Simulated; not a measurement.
# CsSnBr3 (Pm-3m): following an unstable mode, part 2 of 2

Aim: this structure of CsSnBr3 (Pm-3m) is to be tested for unstable modes, and one is followed downhill.

DFT PBEsol, scalar-relativistic, plane waves, PAW; PAW set soft_1.

So far. Step 5 (Energy along the mode, all amplitudes (two of the runs …): The lowest of the steps tried is at 0.32 Å, 2.82 meV/atom below the parent; the bottom of the well need not coincide with a step. Step 7 (The new phase in its own primitive cell): The largest force component left is 0.54 meV/Å and the pressure is -0.003 GPa, within the tolerances set. The cell now holds 37.88 Å³/atom. The relaxed cell has a = 8.186, c = 19.579 Å (conventional setting).

In doubt: the program warns that the response may not be converged on this k-mesh (step 8), which bears on the force constants and all frequencies.

## 8. Modes of the new phase, occupations fixed

A relaxed structure may still be a saddle point, so its zone-centre modes are computed. The response to a homogeneous field gives the Born charges and the dielectric tensor.

input.yaml reads:

```yaml
crystal:
  lattice:
    - [4.0931504139, 2.3631814933, 6.5262637144]
    - [-4.0931504139, 2.3631814933, 6.5262637144]
    - [0.0, -4.7263629866, 6.5262637144]
  atoms:
    - { symbol: Cs, position: [0.25, 0.25, 0.25] }
    - { symbol: Cs, position: [0.75, 0.75, 0.75] }
    - { symbol: Sn, position: [0.5, 0.5, 0.5] }
    - { symbol: Sn, position: [0.0, 0.0, 0.0] }
    - { symbol: Br, position: [0.2016008178, 0.2983991822, 0.75] }
    - { symbol: Br, position: [0.7983991822, 0.7016008178, 0.25] }
    - { symbol: Br, position: [0.2983991822, 0.75, 0.2016008178] }
    - { symbol: Br, position: [0.7016008178, 0.25, 0.7983991822] }
    - { symbol: Br, position: [0.75, 0.2016008178, 0.2983991822] }
    - { symbol: Br, position: [0.25, 0.7983991822, 0.7016008178] }
kpoints:
  mp_grid: { grid: [6, 6, 6] }
hamiltonian:
  xc: pbesol
  pseudopotentials: { kind: paw, paw: { folder: soft_1 }, xc_functional: pbe }
scf:
  occupations: { method: fixed }
output:
  eigenvalues: true
phonons:
  method: dfpt
  dielectric: true
  rigid_motions: translations
```

Started as:

```console
> dft run input.yaml --threads 4 --pin off --max-ram 10240MiB --backend cpu --events-out ev --progress --plain --runs-dir out
```

Wall time 20 min (4 threads of Arm Neoverse V1, shared host); peak memory 8.1 GiB.

Numbers from this step:

| Quantity | Value |
| --- | --- |
| sum-rule residual before enforcement | 1.17e-4 eV/Å² |
| miss of the charge sum rule | 0.04233 e |
| estimated error of the dielectric tensor | 0.06814 |
| estimated error of the Born charges | 0.04011 e |
| point group | -3m |
| highest optical mode at the zone centre (no LO-TO term) | 152.7 cm⁻¹ |
| lowest optical zone-centre mode | -11.13 cm⁻¹ |
| mean high-frequency dielectric constant | 7.083 |
| largest Born charge (third of the trace) | 4.900 e |
| top of the zone-centre spectrum with the field | 155.4 cm⁻¹ |

Without the LO-TO term. Patterns of degenerate modes are one choice out of their space. Modes at Γ, with each element's share of the kinetic energy (negative means imaginary):

```
mode  frequency (cm⁻¹)  symmetry  Cs %  Sn %  Br %
   1             -11.1        Eg     8     0    92
   2             -11.1        Eg     8     0    92
   3               0.0  acoustic    27    24    49
   4               0.0  acoustic    27    24    49
   5               0.0  acoustic    27    24    49
   6              15.0       A2u    66     3    31
   7              19.9       A2g    98     0     2
   8              25.7        Eu    22     1    78
   9              25.7        Eu    22     1    78
  10              35.1       A1g     0     0   100
  11              38.1        Eg    91     0     9
  12              38.1        Eg    91     0     9
  13              40.9       A2u     7    10    84
  14              42.3        Eu    46    24    31
  15              42.3        Eu    46    24    31
  16              49.3       A1u     0     1    99
  17              55.5        Eu     5    19    76
  18              55.5        Eu     5    19    76
  19              57.3       A2g     2     0    98
  20              62.6        Eu     0    34    66
  21              62.6        Eu     0    34    66
  22              65.9        Eg     2     0    98
  23              65.9        Eg     2     0    98
  24              68.7       A2u     0    63    37
  25             119.3       A1u     0    99     1
  26             122.2        Eu     0    98     2
  27             122.2        Eu     0    98     2
  28             132.0        Eg     0     0   100
  29             132.0        Eg     0     0   100
  30             152.7       A2g     0     0   100
```

Displacements in mode 6 (15.0 cm⁻¹), the largest set to 1:
```
Cs1  0.00  0.00  1.00
Cs2  0.00  0.00  1.00
Sn3  0.00  0.00 -0.23
Sn4  0.00  0.00 -0.23
Br5  0.00  0.25 -0.44
Br6  0.00  0.25 -0.44
Br7  0.22 -0.12 -0.44
Br8  0.22 -0.12 -0.44
Br9 -0.22 -0.12 -0.44
Br10-0.22 -0.12 -0.44
```

Displacements in mode 18 (55.5 cm⁻¹), the largest set to 1:
```
Cs1  0.01 -0.40  0.00
Cs2  0.01 -0.40  0.00
Sn3 -0.24 -0.74  0.00
Sn4  0.28 -0.73  0.00
Br5 -0.04 -0.21 -0.68
Br6 -0.04 -0.21 -0.68
Br7  0.68  0.96  0.36
Br8  0.68  0.96  0.36
Br9 -0.69  1.00  0.33
Br10-0.69  1.00  0.33
```

Optical modes at the zone centre, without and with the macroscopic field of the longitudinal modes; each column is sorted by frequency, so a row need not hold one and the same mode. Modes with and without the field, by row:

```
rank among optical modes  no field (cm⁻¹)  q along (1, 0, 0) (cm⁻¹)  q along (0, 0, 1) (cm⁻¹)
                       1            -11.1                     -11.1                     -11.1
                       2            -11.1                     -11.1                     -11.1
                       3               15                        15                      16.5
                       4             19.9                      19.9                      19.9
                       5             25.7                      25.7                      25.7
                       6             25.7                      28.4                      25.7
                       7             35.1                      35.1                      35.1
                       8             38.1                      38.1                      38.1
                       9             38.1                      38.1                      38.1
                      10             40.9                      40.9                      42.3
                      11             42.3                      42.3                      42.3
                      12             42.3                      42.3                        45
                      13             49.3                      49.3                      49.3
                      14             55.5                      55.5                      55.5
                      15             55.5                      55.7                      55.5
                      16             57.3                      57.3                      57.3
                      17             62.6                      62.6                      62.6
                      18             62.6                      65.9                      62.6
                      19             65.9                      65.9                      65.9
                      20             65.9                      68.7                      65.9
                      21             68.7                     119.3                     119.3
                      22            119.3                       121                     122.2
                      23            122.2                     122.2                     122.2
                      24            122.2                       132                       132
                      25              132                       132                       132
                      26              132                     152.7                     152.7
                      27            152.7                     155.4                     153.4
```

Born charge (rows field, columns displacement) (e), principal values of the symmetric part by kind of site:

```
atom  atoms with these values    low  middle   high   mean
 Cs1                        2   1.29    1.33   1.33   1.32
 Sn3                        2   4.69    5.00   5.00   4.90
 Br5                        6  -5.00   -0.62  -0.59  -2.07
```

In full for Sn3:

```
 5.00 -0.63  0.00
 0.63  5.00  0.00
 0.00  0.00  4.69
```

High-frequency dielectric tensor:

```
7.16 0.00 0.00
0.00 7.16 0.00
0.00 0.00 6.94
```

Transverse modes; imaginary modes are left out. Lines of the infrared spectrum (strongest = 100):

```
position (cm⁻¹)  relative intensity
             15                 0.8
             20                 0.0
             26                 5.5
             35                 0.0
             38                 0.0
             41                 6.4
             42                 0.1
             49                 0.0
             56                 3.1
             57                 0.0
             63                 100
             66                 0.0
             69                  44
            119                 0.0
            122                 1.2
            132                 0.0
            153                 0.0
```

Before it was imposed, the acoustic sum rule was missed by 1.2e-4 eV/Å² and the charge sum rule by 0.042 e. The charge miss is large and points to the mesh or the basis. The lowest optical mode is imaginary, 11.1i cm⁻¹, so the energy falls along it.

The log warns of the k mesh: “the force constants stand on the 6×6×6 k-mesh, whose period is 9.38 times the interband length at k = (0.0000, 0.0000, 0.0000), direct gap 0.465 eV, under 14: take them and everything formed from them as unconverged”.

## 9. Outcome

| Quantity | Value |
| --- | --- |
| unstable mode of the parent | q = (-0.5, -0.5, -0.5), 24i cm⁻¹ |
| depth at the lowest point sampled | 2.82 meV/atom |
| largest atomic shift at that point | 0.32 Å |
| space group reached (within 0.01 Å) | R-3c |
| energy gained over the parent (first relaxation, on the mesh of the frozen mode) | 3.61 meV/atom |
| volume per atom, phase reached | 37.9 Å³ |
| gap on the k-mesh, phase reached | 0.465 eV |
| lowest optical zone-centre mode, phase reached | -11.1 cm⁻¹ |
| highest optical mode at the zone centre (no LO-TO term), phase reached | 153 cm⁻¹ |

In words: Along this mode the structure falls into R-3c, 3.61 meV/atom below the parent. At the parent's cell the well is 2.824 meV/atom deep on the steps tried, with its lowest point at a shift of 0.32 Å. Relaxing atoms and cell changes the gain by +0.79 meV/atom against the lowest step (energies at zero smearing). The new phase still has an imaginary mode at the zone centre of its cell, so it is a saddle point on the way to a lower structure. Of the 4 patterns followed to their end from this parent, this one ends 1.04 meV/atom above the lowest, P4/mbm. Another end point lies within 1 meV/atom; how such a difference moves with mesh and cutoff was not tested. Each path keeps the symmetry of its pattern, so a lower phase may lie along a pattern not tried. With the field response the log warns that the k mesh is coarse for the force constants too, so the frequencies may not be converged. Spin-orbit coupling is left out, which can matter for the heavy elements here. The PAW files were made for PBE and serve the other functionals too. A phonon run warned that its eigensolver left some bands unconverged in a pass.

[Logs are printed without paths, hosts, clocks, repeated set-up lines and the standing remarks that a program may print on its own settings, such as how far it seeks lower states.]

[Hosts, paths, dates, database ids (printed as entryN), source tags and the programs' standing remarks are cut or masked in the printed files.]
